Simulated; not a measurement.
# Fe3Pb (model structure): convergence and level of theory in optics, part 2 of 2

Settings are changed, step by step, from a base run on Fe3Pb (model structure). The structure is a model built here, which may or may not match a known phase. It was built so: All Ge replaced by Pb in the Fm-3m structure of Fe3Ge.

DFT, PBE, plane-wave PAW, default files, scalar-relativistic, independent-particle optical response without local fields.

So far. Step 6 (Sum at the mesh points, 11×11×11): The Drude plasma energy along the first axis goes from 5.31 to 5.13 eV and the centre of weight of the strongest loss peak stays at 18.5 eV, in 21 % of the base run's time. Step 7 (Functional LDA): The conductivity's main peak above 1 eV goes from 6.73 to 6.98 eV, the Drude plasma energy along the first axis goes from 5.31 to 5.09 eV and the centre of weight of the strongest loss peak stays at 18.5 eV, at about the same cost.

**8. Carrier damping, 0.01 eV**

The Drude term's damping is changed.

This step: DFT, PBE, plane-wave PAW, default files, scalar-relativistic, independent-particle optical response without local fields.

The input, input.yaml:

```yaml
crystal:
  lattice:
    - [0.0, 3.067149169, 3.067149169]
    - [3.067149169, 0.0, 3.067149169]
    - [3.067149169, 3.067149169, 0.0]
  atoms:
    - { symbol: Pb, position: [0.0, 0.0, 0.0] }
    - { symbol: Fe, position: [0.75, 0.75, 0.75], spin: 3.0 }
    - { symbol: Fe, position: [0.25, 0.25, 0.25], spin: 3.0 }
    - { symbol: Fe, position: [0.5, 0.5, 0.5], spin: 3.0 }
magnetization:
  spin_polarized: true
kpoints:
  mp_grid: { grid: [8, 8, 8] }
scf:
  occupations: { method: fermi_dirac, width: 0.1 }
hamiltonian:
  xc: pbe
  pseudopotentials: { kind: paw }
output:
  optics:
    e_range: [0, 30]
    de: 0.05
    sigma: 0.1
    drude_damping: 0.01
    nscf_kmesh: { grid: [12, 12, 12] }
    bands: auto
```

On the command line:

```console
dft run input.yaml --threads 2 --pin off --max-ram 5120MiB --backend cpu --events-out ev --progress --plain --runs-dir out
```

It took 2.7 min on 2 threads of Intel Xeon 6975P-C (Granite Rapids), shared host; peak memory 3.5 GiB.

Numbers from this step:

* magnetization: 6.945 μB
* absolute magnetization: 7.472 μB
* site moments: -0.03674, 2.239, 2.239, 2.678 μB
* main peak of the optical conductivity above 1 eV, first axis: 6.728 eV
* centre of weight of the strongest loss peak in the window: 18.54 eV
* Drude plasma energy, first axis: 5.306 eV
* spectra valid up to: 71.2361 eV
* program's estimate of the k-sum error in Im epsilon: 0.79 %
* electrons in the f-sum: 47.74

The Im ε has structure finer than the step of the table below, so its rows give means over 1 eV, whole bins alone (the curve runs from 0.3 to 30 eV). Peaks (eV: height): base run 1.2: 41.5; carrier damping, 0.01 eV 1.2: 40.9.

The runs together. Im ε against photon energy; means over each step:

```
photon energy (eV)  base run  carrier damping, 0.01 eV
                 1      28.9                      26.9
                 2      18.0                      17.9
                 3      11.1                      11.1
                 4      8.89                      8.87
                 5      10.0                      10.0
                 6      8.15                      8.14
                 7      8.28                      8.27
                 8      4.35                      4.35
                 9      2.92                      2.92
                10      2.13                      2.13
                11      1.77                      1.77
                12      1.34                      1.34
                13      1.08                      1.08
                14      1.34                      1.34
                15      1.42                      1.42
                16      1.27                      1.27
                17     0.997                     0.997
                18     0.788                     0.787
                19     0.595                     0.595
                20     0.583                     0.583
                21     0.571                     0.570
                22     0.586                     0.586
                23     0.644                     0.644
                24     0.646                     0.646
                25     0.601                     0.601
                26     0.572                     0.572
                27     0.546                     0.546
                28     0.566                     0.565
                29     0.537                     0.536
```

The conductivity's main peak above 1 eV stays at 6.73 eV, the Drude plasma energy along the first axis stays at 5.31 eV and the centre of weight of the strongest loss peak stays at 18.5 eV, at about the same cost.

**9. Runs side by side**

Times are for 2 threads of Intel Xeon 6975P-C (Granite Rapids), shared host. Results by setting:

```
no.                                                 run  Drude plasma energy, first axis (eV)  centre of weight of the strongest loss peak in the window (eV)     time  memory (GiB)
  1                                            spectrum                                 5.306                                                           18.54  3.2 min           3.5
  2                             antiferromagnetic start                                 5.306                                                           18.54  3.9 min           3.5
  3                       line shape, Methfessel-Paxton                                 5.304                                                           18.55  5.3 min           3.5
  4  sum at the mesh points, 11×11×11 (k not converged)                                 5.135                                                           18.51     39 s           1.1
  5                                      functional LDA                                 5.094                                                           18.48  2.7 min           3.5
  6                            carrier damping, 0.01 eV                                 5.306                                                           18.54  2.7 min           3.5
```

**10. Summary of results**

| Property | Result |
| --- | --- |
| main peak of the optical conductivity above 1 eV, first axis | 6.73 eV |
| Drude plasma energy, first axis | 5.31 eV |
| centre of weight of the strongest loss peak in the window, first axis | 18.5 eV |

In words: The Drude plasma energy along the first axis moves most in “functional LDA” (-4 %) and “sum at the mesh points, 11×11×11” (-3 %). It changes by under 1 % in “line shape, Methfessel-Paxton”, “antiferromagnetic start” and “carrier damping, 0.01 eV”. Along x the bare Drude plasma energy is 5.3 eV; Re ε first rises through zero at 0.90 eV, far lower, because interband transitions screen the carriers. Im ε is 23 there, so the loss peak at that energy is weak. Across the runs of step 9 the Drude plasma energy, first axis runs from 5.09 eV (functional LDA) to 5.31 eV (spectrum), while the wall time spans a factor of 8.1. In the base run ε includes the program's bounded estimate of what the bands above those summed add. The carriers' damping of 0.05 eV is typed, not computed; at 0.8 eV the carriers give 15 % of Im ε along the first axis; the rest comes from the sum over bands, which at low energy also holds close bands and the noise of the mesh. Spin-orbit coupling is left out although heavy atoms are present. Another magnetic start ended 0 meV an atom apart, in effect the same energy. The Fermi-Dirac width of 0.1 eV acts as an electron temperature of 1200 K in the carriers' term.

[Logs are printed without paths, hosts, clocks, repeated set-up lines and the standing remarks that a program may print on its own settings, such as how far it seeks lower states.]

[Hosts, paths, dates, database ids (printed as entryN), source tags and the programs' standing remarks are cut or masked in the printed files.]
